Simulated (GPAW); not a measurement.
# Dielectric function and optical constants of TiAl3

Aim: the dielectric function of TiAl3, and the optical constants that follow from it.

Calculated with GPAW 26.7.0; DFT, PBE, plane-wave PAW (GPAW data sets), scalar-relativistic, RPA, optical limit.

### Step 1. The starting structure

The structure is tetragonal, space group I4/mmm (No. 139). The conventional cell has a = 3.822 Å, b = 3.822 Å, c = 8.561 Å, α = 90.00°, β = 90.00°, γ = 90.00°. Ti has 12 Al at 2.70 to 2.87 Å nearest. Nearest to Al lie 8 Al at 2.70 to 2.87 Å and 4 Ti at 2.87 Å. Nearest to Al lie 4 Ti at 2.70 Å and 8 Al at 2.87 Å. Farther neighbours are not listed.

Structure file:

```cif
data_structure
_symmetry_space_group_name_H-M 'P 1'
_symmetry_Int_Tables_number 1
_cell_length_a 5.0625
_cell_length_b 5.0625
_cell_length_c 5.0625
_cell_angle_alpha 135.642
_cell_angle_beta 135.642
_cell_angle_gamma 64.535
_cell_volume 62.54
loop_
_atom_site_label
_atom_site_type_symbol
_atom_site_fract_x
_atom_site_fract_y
_atom_site_fract_z
_atom_site_occupancy
Ti1 Ti 0.00000 0.00000 0.00000 1
Al2 Al 0.25000 0.75000 0.50000 1
Al3 Al 0.75000 0.25000 0.50000 1
Al4 Al 0.50000 0.50000 0.00000 1
```

### Step 2. Ground state

The self-consistent density comes first; it also tells whether there is a gap, which decides the occupations and the need for a Drude term.

This step: DFT, PBE, plane-wave PAW (GPAW data sets), scalar-relativistic, ground state (GPAW 26.7.0).

gs.py reads:

```python
from ase import Atoms
from ase.dft.bandgap import bandgap
from gpaw import GPAW, PW, FermiDirac

atoms = Atoms(['Ti', 'Al', 'Al', 'Al'],
              cell=[[-1.911106771300, 1.911106771300, 4.280668794700],
                    [1.911106771300, -1.911106771300, 4.280668794700],
                    [1.911106771300, 1.911106771300, -4.280668794700]],
              scaled_positions=[[0.000000000000, 0.000000000000, 0.000000000000],
                                [0.250000000000, 0.750000000000, 0.500000000000],
                                [0.750000000000, 0.250000000000, 0.500000000000],
                                [0.500000000000, 0.500000000000, 0.000000000000]],
              pbc=[True, True, True])
atoms.calc = GPAW(mode=PW(500), xc='PBE', kpts={'size': (8, 8, 8), 'gamma': True},
                  occupations=FermiDirac(0.05), maxiter=150, txt='gs.txt')
print('energy (eV)', atoms.get_potential_energy())
print('Fermi level (eV)', atoms.calc.get_fermi_level())
print('valence electrons', atoms.calc.get_number_of_electrons())
print('gap (eV)', bandgap(atoms.calc, output=None)[0])
print('direct gap (eV)', bandgap(atoms.calc, direct=True, output=None)[0])
atoms.calc.write('gs.gpw')
```

Started as:

```
$ OMP_NUM_THREADS=1 python gs.py
```

Numbers of over 12 decimals in the logs are rounded to 6 here.

Output:

```text
__  _  _
 | _ |_)|_||  |
 |__||  | ||/\| - 26.7.0

Versions:
  Python: 3.12.14
  ASE:    3.29.0
  Numpy:  2.5.5
  Scipy:  1.18.1
  Libxc:  7.0.0

Input parameters:
  mode=PW(ecut=500.0),
  kpts=MonkhorstPack(size=(8, 8, 8), gamma=True),
  maxiter=150,
  occupations=Occupations(name='fermi-dirac', width=0.05, fixmagmom=False),
  xc=XC(name='PBE')

Diagonalizing LCAO Hamiltonian
Converting LCAO to pw mode

       Al
         Al

            Al

       Ti

Atoms  # Å, Bohr magnetons
|   | symbol |        x |        y |        z |    initial magnetic moments |
| 0 |     Ti | 0.000000 | 0.000000 | 0.000000 | ( 0.0000,  0.0000,  0.0000) |
| 1 |     Al | 1.911107 | 0.000000 | 2.140334 | ( 0.0000,  0.0000,  0.0000) |
| 2 |     Al | 0.000000 | 1.911107 | 2.140334 | ( 0.0000,  0.0000,  0.0000) |
| 3 |     Al | 0.000000 | 0.000000 | 4.280669 | ( 0.0000,  0.0000,  0.0000) |

Unit cell  # Å
| periodic |         x |         y |         z |  lengths |     angles |
|      yes | -1.911107 |  1.911107 |  4.280669 | 5.062488 | 135.641745 |
|      yes |  1.911107 | -1.911107 |  4.280669 | 5.062488 | 135.641745 |
|      yes |  1.911107 |  1.911107 | -4.280669 | 5.062488 |  64.534693 |

Number of symmetries: 16
Symmetry operations  # r_c * U_cc + t_c -> r_c
|    | kind |            matrix            |
|  0 |  σ   |  1, 1, 1,  0, 0,-1,  0,-1, 0 |
|  1 |  C4  |  1, 1, 1,  0, 0,-1, -1, 0, 0 |
|  2 |  E   |  1, 0, 0,  0, 1, 0,  0, 0, 1 |
|  3 |  σ   |  1, 0, 0,  0, 1, 0, -1,-1,-1 |
|  4 |  σ   |  0, 1, 0,  1, 0, 0,  0, 0, 1 |
|  5 |  C2  |  0, 1, 0,  1, 0, 0, -1,-1,-1 |
|  6 |  C2  |  0, 0, 1, -1,-1,-1,  1, 0, 0 |
|  7 |  S4  |  0, 0, 1, -1,-1,-1,  0, 1, 0 |
|  8 |  C4  |  0, 0,-1,  1, 1, 1,  0,-1, 0 |
|  9 |  σ   |  0, 0,-1,  1, 1, 1, -1, 0, 0 |
| 10 |  σ   |  0,-1, 0, -1, 0, 0,  1, 1, 1 |
| 11 |  C2  |  0,-1, 0, -1, 0, 0,  0, 0,-1 |
| 12 |  C2  | -1, 0, 0,  0,-1, 0,  1, 1, 1 |
| 13 |  i   | -1, 0, 0,  0,-1, 0,  0, 0,-1 |
| 14 |  S4  | -1,-1,-1,  0, 0, 1,  1, 0, 0 |
| 15 |  C2  | -1,-1,-1,  0, 0, 1,  0, 1, 0 |

BZ-sampling:
  Number of BZ points: 512
  Number of IBZ points: 59

  Monkhorst-Pack size: [8, 8, 8]
  Monkhorst-Pack shift: [0.0625, 0.0625, 0.0625]

K-points  # in reciprocal-cell coordinates
|     |                                coordinates |     weight |
|   0 | (  0.00000000,   0.00000000,   0.00000000) | 0.00195312 |
|   1 | (  0.12500000,  -0.12500000,   0.00000000) | 0.00781250 |
|   2 | (  0.12500000,  -0.12500000,   0.12500000) | 0.00781250 |
|   3 | (  0.12500000,   0.00000000,   0.00000000) | 0.01562500 |
|   4 | (  0.12500000,   0.12500000,  -0.12500000) | 0.00390625 |
|   5 | (  0.25000000,  -0.25000000,   0.00000000) | 0.00781250 |
|   6 | (  0.25000000,  -0.25000000,   0.12500000) | 0.01562500 |
|   7 | (  0.25000000,  -0.25000000,   0.25000000) | 0.00781250 |
|   8 | (  0.25000000,  -0.12500000,   0.00000000) | 0.03125000 |
|   9 | (  0.25000000,  -0.12500000,   0.12500000) | 0.01562500 |
| ... |                                            |            |
|  58 | (  0.50000000,   0.50000000,   0.50000000) | 0.00195312 |

Plane wave coefficients: 1606
Cutoff: 500.0 eV

Spin-components: 1 (collinear spins)
Bands:           17
Projectors:      21
Spin-degeneracy: 2
Datatype:        complex128

Parallelization:
  kpt:    1
  domain: 1
  band:   1

Density:
  Valence electrons: 21.0
  Components: 1
  Grid points: [27 27 27]
  Charge: 0.0  # |e|

Potential:
  Grid points: [27 27 27]

species:
  Ti:
    name:    Titanium
    id:
    Z:       22.0
    valence: 12
    core:    10
    charge:  0.0  # [|e|]
    compensation charges:
      type: gauss
      rc: 0.38  # [Å]
      lmax: 2
    cutoffs:
      filter: 2.23  # [Å]
      core: 1.02  # [Å]
    projectors
    | kind |    occ | energy [eV] | rcut [Å] |
    |   3s |  2.000 |     -62.623 |    1.270 |
    |   4s |  2.000 |      -4.466 |    1.270 |
    |   3p |  6.000 |     -38.862 |    1.058 |
    |   4p |  0.000 |      -1.466 |    1.058 |
    |   3d |  2.000 |      -4.258 |    1.058 |
    |    d |        |      22.953 |    1.058 |

    Using partial waves for Ti as LCAO basis

  Al:
    name:    Aluminium
    id:
    Z:       13.0
    valence: 3
    core:    10
    charge:  0.0  # [|e|]
    compensation charges:
      type: gauss
      rc: 0.34  # [Å]
      lmax: 2
    cutoffs:
      filter: 1.91  # [Å]
      core: 2.36  # [Å]
    projectors
    | kind |    occ | energy [eV] | rcut [Å] |
    |   3s |  2.000 |      -7.753 |    1.085 |
    |   3p |  1.000 |      -2.712 |    1.085 |
    |    s |        |      19.459 |    1.085 |
    |    p |        |      24.499 |    1.085 |
    |    d |        |       0.000 |    1.085 |

    Using partial waves for Al as LCAO basis

Reference energy: -43034.284076  # eV

eigensolver:
  PPCG
  Converge bands: occupied
  niter=2

density mixing:
  MSR1-Mixer
  Pratt-step length: 0.05
  Maximum mixing coefficient: 0.75
  Old densities: 10
  SVD Regularization: 0.005
  Good broyden scale: 1.0
  Trust region scale: 1.0
  Backstep threshold: 4.0
  History deletion threshold: 6.0
  Fourier metric: weight=20.0, sigma=0.015

occupation numbers:
  Fermi-Dirac:
    width: 0.0500  # eV

poisson solver:
  ecut: 4000.0  # eV

xc functional:
  name: PBE with 2 nearest neighbor stencil

convergence criteria:
- Maximum [total energy] change in last 3 cyles: 0.0005 eV / valence electron
- Maximum integral of absolute [dens]ity change: 0.0001 electrons / valence electron
- Maximum integral of absolute [eigenst]ate change: 4e-08 eV^2 / valence electron
maximum number of iterations: 150

SCF iterations
|iter     |      energy | eigst |  dens |
|iter:   1||  -19.546630 | +0.09 |       |
|iter:   2||  -19.524295 | -2.15 | -1.12 |
|iter:   3||  -19.430496 | -1.85 | -1.15 |
|iter:   4||  -19.436944 | -2.53 | -1.67 |
|iter:   5||  -19.440888c| -2.67 | -2.23 |
|iter:   6||  -19.437199c| -3.00 | -2.19 |
|iter:   7||  -19.437218c| -4.64 | -3.13 |
|iter:   8||  -19.437222c| -6.13 | -3.66 |
|iter:   9||  -19.437222c| -7.11 | -4.07c|
|iter:  10||  -19.437222c| -7.48c| -4.95c|

Converged in 10 steps
SCF loop duration: 35.632 s (3.563 s/step)
Energy contributions relative to reference atoms: (reference = -43034.284076)

Energy contributions:
  Kinetic:          25.312528
  Coulomb:         -17.905041
  Zero:             -0.089845
  External:          0.000000
  Xc:              -26.749203
  Entropy:          -0.011322
  Spinorbit:         0.000000
  ----------------------------
  Free energy:     -19.442883
  Extrapolated:    -19.437222

dipole moment: (-9.339206, -9.339206, -6.233723)  # |e|*Ang

Fermi level: 7.742
Eigenvalues  # (at kpt = [0.000, 0.000, 0.000])
| band index |      eig [eV] | occ [0-2] |
|          0 |       -48.697 |     2.000 |
|        ... |               |           |
|          2 |       -25.023 |     2.000 |
|          3 |       -24.942 |     2.000 |
|          4 |        -2.397 |     2.000 |
|          5 |         4.872 |     2.000 |
|          6 |         5.095 |     2.000 |
|          7 |         6.323 |     2.000 |
|          8 |         6.503 |     2.000 |
|          9 |         6.503 |     2.000 |
|         10 |         8.575 |     0.000 |
|         11 |         9.477 |     0.000 |
|         12 |         9.477 |     0.000 |
|         13 |         9.970 |     0.000 |
|         14 |        10.205 |     0.000 |
|         15 |        11.569 |     0.000 |
|         16 |        11.574 |     0.000 |

No gap
No difference between direct/indirect transitions

--- standard output ---
energy (eV) -19.437222
Fermi level (eV) 7.742345
valence electrons 21.0
gap (eV) 0.0
direct gap (eV) 0.0
```

Elapsed: 39 s, on 1 thread of Arm Neoverse V2, shared host; peak memory 0.19 GiB.

Read-outs, printed or worked out from the files:

* energy: -19.44 eV
* Fermi energy: 7.742 eV
* electrons: 21

There are states at the Fermi level within the smearing, so the occupations stay smeared and the carriers get a Drude term.

### Step 3. Ground state

The cell differs from the one that the last finished run ended in (a 5.062 → 4.959 Å, b 5.062 → 4.959 Å, c 5.062 → 4.959 Å).

gs.py, as its differences from that of step 2:

```diff
@@ -5,5 +5,5 @@
 atoms = Atoms(['Ti', 'Al', 'Al', 'Al'],
-              cell=[[-1.911106771300, 1.911106771300, 4.280668794700],
-                    [1.911106771300, -1.911106771300, 4.280668794700],
-                    [1.911106771300, 1.911106771300, -4.280668794700]],
+              cell=[[-1.872093645400, 1.872093645400, 4.193283687300],
+                    [1.872093645400, -1.872093645400, 4.193283687300],
+                    [1.872093645400, 1.872093645400, -4.193283687300]],
               scaled_positions=[[0.000000000000, 0.000000000000, 0.000000000000],
```

Started as:

```
$ OMP_NUM_THREADS=1 python gs.py
```

Output:

```text
__  _  _
 | _ |_)|_||  |
 |__||  | ||/\| - 26.7.0

Versions:
  Python: 3.12.14
  ASE:    3.29.0
  Numpy:  2.5.5
  Scipy:  1.18.1
  Libxc:  7.0.0

Input parameters:
  mode=PW(ecut=500.0),
  kpts=MonkhorstPack(size=(8, 8, 8), gamma=True),
  maxiter=150,
  occupations=Occupations(name='fermi-dirac', width=0.05, fixmagmom=False),
  xc=XC(name='PBE')

Diagonalizing LCAO Hamiltonian
Converting LCAO to pw mode

       Al
        Al

            Al

       Ti

Atoms  # Å, Bohr magnetons
|   | symbol |         x |        y |        z |    initial magnetic moments |
| 0 |     Ti |  0.000000 | 0.000000 | 0.000000 | ( 0.0000,  0.0000,  0.0000) |
| 1 |     Al |  1.872094 | 0.000000 | 2.096642 | ( 0.0000,  0.0000,  0.0000) |
| 2 |     Al | -0.000000 | 1.872094 | 2.096642 | ( 0.0000,  0.0000,  0.0000) |
| 3 |     Al |  0.000000 | 0.000000 | 4.193284 | ( 0.0000,  0.0000,  0.0000) |

Unit cell  # Å
| periodic |         x |         y |         z |  lengths |     angles |
|      yes | -1.872094 |  1.872094 |  4.193284 | 4.959143 | 135.641745 |
|      yes |  1.872094 | -1.872094 |  4.193284 | 4.959143 | 135.641745 |
|      yes |  1.872094 |  1.872094 | -4.193284 | 4.959143 |  64.534693 |

Number of symmetries: 16
Symmetry operations  # r_c * U_cc + t_c -> r_c
|    | kind |            matrix            |
|  0 |  σ   |  1, 1, 1,  0, 0,-1,  0,-1, 0 |
|  1 |  C4  |  1, 1, 1,  0, 0,-1, -1, 0, 0 |
|  2 |  E   |  1, 0, 0,  0, 1, 0,  0, 0, 1 |
|  3 |  σ   |  1, 0, 0,  0, 1, 0, -1,-1,-1 |
|  4 |  σ   |  0, 1, 0,  1, 0, 0,  0, 0, 1 |
|  5 |  C2  |  0, 1, 0,  1, 0, 0, -1,-1,-1 |
|  6 |  C2  |  0, 0, 1, -1,-1,-1,  1, 0, 0 |
|  7 |  S4  |  0, 0, 1, -1,-1,-1,  0, 1, 0 |
|  8 |  C4  |  0, 0,-1,  1, 1, 1,  0,-1, 0 |
|  9 |  σ   |  0, 0,-1,  1, 1, 1, -1, 0, 0 |
| 10 |  σ   |  0,-1, 0, -1, 0, 0,  1, 1, 1 |
| 11 |  C2  |  0,-1, 0, -1, 0, 0,  0, 0,-1 |
| 12 |  C2  | -1, 0, 0,  0,-1, 0,  1, 1, 1 |
| 13 |  i   | -1, 0, 0,  0,-1, 0,  0, 0,-1 |
| 14 |  S4  | -1,-1,-1,  0, 0, 1,  1, 0, 0 |
| 15 |  C2  | -1,-1,-1,  0, 0, 1,  0, 1, 0 |

BZ-sampling:
  Number of BZ points: 512
  Number of IBZ points: 59

  Monkhorst-Pack size: [8, 8, 8]
  Monkhorst-Pack shift: [0.0625, 0.0625, 0.0625]

K-points  # in reciprocal-cell coordinates
|     |                                coordinates |     weight |
|   0 | (  0.00000000,   0.00000000,   0.00000000) | 0.00195312 |
|   1 | (  0.12500000,  -0.12500000,   0.00000000) | 0.00781250 |
|   2 | (  0.12500000,  -0.12500000,   0.12500000) | 0.00781250 |
|   3 | (  0.12500000,   0.00000000,   0.00000000) | 0.01562500 |
|   4 | (  0.12500000,   0.12500000,  -0.12500000) | 0.00390625 |
|   5 | (  0.25000000,  -0.25000000,   0.00000000) | 0.00781250 |
|   6 | (  0.25000000,  -0.25000000,   0.12500000) | 0.01562500 |
|   7 | (  0.25000000,  -0.25000000,   0.25000000) | 0.00781250 |
|   8 | (  0.25000000,  -0.12500000,   0.00000000) | 0.03125000 |
|   9 | (  0.25000000,  -0.12500000,   0.12500000) | 0.01562500 |
| ... |                                            |            |
|  58 | (  0.50000000,   0.50000000,   0.50000000) | 0.00195312 |

Plane wave coefficients: 1508
Cutoff: 500.0 eV

Spin-components: 1 (collinear spins)
Bands:           17
Projectors:      21
Spin-degeneracy: 2
Datatype:        complex128

Parallelization:
  kpt:    1
  domain: 1
  band:   1

Density:
  Valence electrons: 21.0
  Components: 1
  Grid points: [27 27 27]
  Charge: 0.0  # |e|

Potential:
  Grid points: [27 27 27]

species:
  Ti:
    name:    Titanium
    id:
    Z:       22.0
    valence: 12
    core:    10
    charge:  0.0  # [|e|]
    compensation charges:
      type: gauss
      rc: 0.38  # [Å]
      lmax: 2
    cutoffs:
      filter: 2.23  # [Å]
      core: 1.02  # [Å]
    projectors
    | kind |    occ | energy [eV] | rcut [Å] |
    |   3s |  2.000 |     -62.623 |    1.270 |
    |   4s |  2.000 |      -4.466 |    1.270 |
    |   3p |  6.000 |     -38.862 |    1.058 |
    |   4p |  0.000 |      -1.466 |    1.058 |
    |   3d |  2.000 |      -4.258 |    1.058 |
    |    d |        |      22.953 |    1.058 |

    Using partial waves for Ti as LCAO basis

  Al:
    name:    Aluminium
    id:
    Z:       13.0
    valence: 3
    core:    10
    charge:  0.0  # [|e|]
    compensation charges:
      type: gauss
      rc: 0.34  # [Å]
      lmax: 2
    cutoffs:
      filter: 1.91  # [Å]
      core: 2.36  # [Å]
    projectors
    | kind |    occ | energy [eV] | rcut [Å] |
    |   3s |  2.000 |      -7.753 |    1.085 |
    |   3p |  1.000 |      -2.712 |    1.085 |
    |    s |        |      19.459 |    1.085 |
    |    p |        |      24.499 |    1.085 |
    |    d |        |       0.000 |    1.085 |

    Using partial waves for Al as LCAO basis

Reference energy: -43034.284076  # eV

eigensolver:
  PPCG
  Converge bands: occupied
  niter=2

density mixing:
  MSR1-Mixer
  Pratt-step length: 0.05
  Maximum mixing coefficient: 0.75
  Old densities: 10
  SVD Regularization: 0.005
  Good broyden scale: 1.0
  Trust region scale: 1.0
  Backstep threshold: 4.0
  History deletion threshold: 6.0
  Fourier metric: weight=20.0, sigma=0.015

occupation numbers:
  Fermi-Dirac:
    width: 0.0500  # eV

poisson solver:
  ecut: 4000.0  # eV

xc functional:
  name: PBE with 2 nearest neighbor stencil

convergence criteria:
- Maximum [total energy] change in last 3 cyles: 0.0005 eV / valence electron
- Maximum integral of absolute [dens]ity change: 0.0001 electrons / valence electron
- Maximum integral of absolute [eigenst]ate change: 4e-08 eV^2 / valence electron
maximum number of iterations: 150

SCF iterations
|iter     |      energy | eigst |  dens |
|iter:   1||  -19.375498 | +0.14 |       |
|iter:   2||  -19.360437 | -2.10 | -1.13 |
|iter:   3||  -19.282610 | -1.76 | -1.16 |
|iter:   4||  -19.291647 | -3.09 | -1.76 |
|iter:   5||  -19.292064c| -2.68 | -2.12 |
|iter:   6||  -19.290657c| -3.18 | -2.41 |
|iter:   7||  -19.290654c| -5.43 | -3.26 |
|iter:   8||  -19.290653c| -6.33 | -3.81 |
|iter:   9||  -19.290654c| -7.15 | -4.31c|
|iter:  10||  -19.290654c| -8.11c| -5.11c|

Converged in 10 steps
SCF loop duration: 35.245 s (3.524 s/step)
Energy contributions relative to reference atoms: (reference = -43034.284076)

Energy contributions:
  Kinetic:          36.701993
  Coulomb:         -26.623693
  Zero:             -0.096628
  External:          0.000000
  Xc:              -29.267040
  Entropy:          -0.010571
  Spinorbit:         0.000000
  ----------------------------
  Free energy:     -19.295940
  Extrapolated:    -19.290654

dipole moment: (-9.144156, -9.144156, -6.103562)  # |e|*Ang

Fermi level: 8.345
Eigenvalues  # (at kpt = [0.000, 0.000, 0.000])
| band index |      eig [eV] | occ [0-2] |
|          0 |       -47.906 |     2.000 |
|        ... |               |           |
|          2 |       -24.251 |     2.000 |
|          3 |       -24.170 |     2.000 |
|          4 |        -2.120 |     2.000 |
|          5 |         5.421 |     2.000 |
|          6 |         5.614 |     2.000 |
|          7 |         6.799 |     2.000 |
|          8 |         7.044 |     2.000 |
|          9 |         7.044 |     2.000 |
|         10 |         9.236 |     0.000 |
|         11 |        10.217 |     0.000 |
|         12 |        10.217 |     0.000 |
|         13 |        10.586 |     0.000 |
|         14 |        11.221 |     0.000 |
|         15 |        12.480 |     0.000 |
|         16 |        12.528 |     0.000 |

No gap
No difference between direct/indirect transitions

--- standard output ---
energy (eV) -19.290654
Fermi level (eV) 8.344942
valence electrons 21.0
gap (eV) 0.0
direct gap (eV) 0.0
```

Run time: 38 s. Hardware: 1 thread; peak memory 0.19 GiB.

Numbers from this step:

| Property | Result |
| --- | --- |
| energy | -19.29 eV |
| Fermi energy | 8.345 eV |

There are states at the Fermi level within the smearing, so the occupations stay smeared and the carriers get a Drude term.

### Step 4. Bands for the response

At the fixed density, many empty bands are solved on the mesh of the response, since the spectrum sums over them.

This step: DFT, PBE, plane-wave PAW (GPAW data sets), scalar-relativistic, bands at fixed density (GPAW 26.7.0).

nscf.py reads:

```python
from ase.dft.bandgap import bandgap
from gpaw import GPAW, FermiDirac

calc = GPAW('gs.gpw').fixed_density(kpts={'size': (16, 16, 16), 'gamma': True}, nbands=46, convergence={'bands': 40},
                                    occupations=FermiDirac(0.05), txt='nscf.txt')
print('gap (eV)', bandgap(calc, output=None)[0])
print('direct gap (eV)', bandgap(calc, direct=True, output=None)[0])
print('top band over the Fermi level (eV)', min(calc.get_eigenvalues(kpt=k)[39] for k in range(len(calc.get_ibz_k_points()))) - calc.get_fermi_level())
calc.write('full.gpw', mode='all')
```

Started as:

```
$ OMP_NUM_THREADS=1 python nscf.py
```

Output:

```text
Diagonalizing LCAO Hamiltonian
Converting LCAO to pw mode
convergence criteria:
- Maximum integral of absolute [eigenst]ate change: 4e-08 eV^2 / valence electron
maximum number of iterations: 150

SCF iterations
|iter     |      energy | eigst |  dens |
|iter:   1||             | +3.32 |       |
|iter:   2||             | +1.99 |       |
|iter:   3||             | +1.13 |       |
|iter:   4||             | +0.08 |       |
|iter:   5||             | -0.83 |       |
|iter:   6||             | -1.83 |       |
|iter:   7||             | -2.70 |       |
|iter:   8||             | -3.71 |       |
|iter:   9||             | -4.64 |       |
|iter:  10||             | -5.65 |       |
|iter:  11||             | -6.55 |       |
|iter:  12||             | -7.27 |       |
|iter:  13||             | -7.79c|       |
SCF steps: 13
  __  _  _
 | _ |_)|_||  |
 |__||  | ||/\| - 26.7.0

Versions:
  Python: 3.12.14
  ASE:    3.29.0
  Numpy:  2.5.5
  Scipy:  1.18.1
  Libxc:  7.0.0

Input parameters:
  mode=PW(ecut=500.0),
  convergence={'bands': 40},
  gpts=array([27, 27, 27]),
  kpts=MonkhorstPack(size=(16, 16, 16), gamma=True),
  maxiter=150,
  nbands=46,
  occupations=Occupations(name='fermi-dirac', width=0.05, fixmagmom=False),
  parallel={},
  xc=XC(name='PBE')

--- standard output ---
gap (eV) 0.0
direct gap (eV) 0.0
top band over the Fermi level (eV) 22.609600
```

The job ended after 11 min (1 thread; peak memory 0.69 GiB).

(Part 1 of 2 ends here.)

[Machine, clock and banner lines and Python warnings are left out of the logs.]

[Logs are printed without paths, hosts, clocks, repeated set-up lines and the standing remarks that a program may print on its own settings, such as how far it seeks lower states.]

[Hosts, paths, dates, database ids (printed as entryN), source tags and the programs' standing remarks are cut or masked in the printed files.]
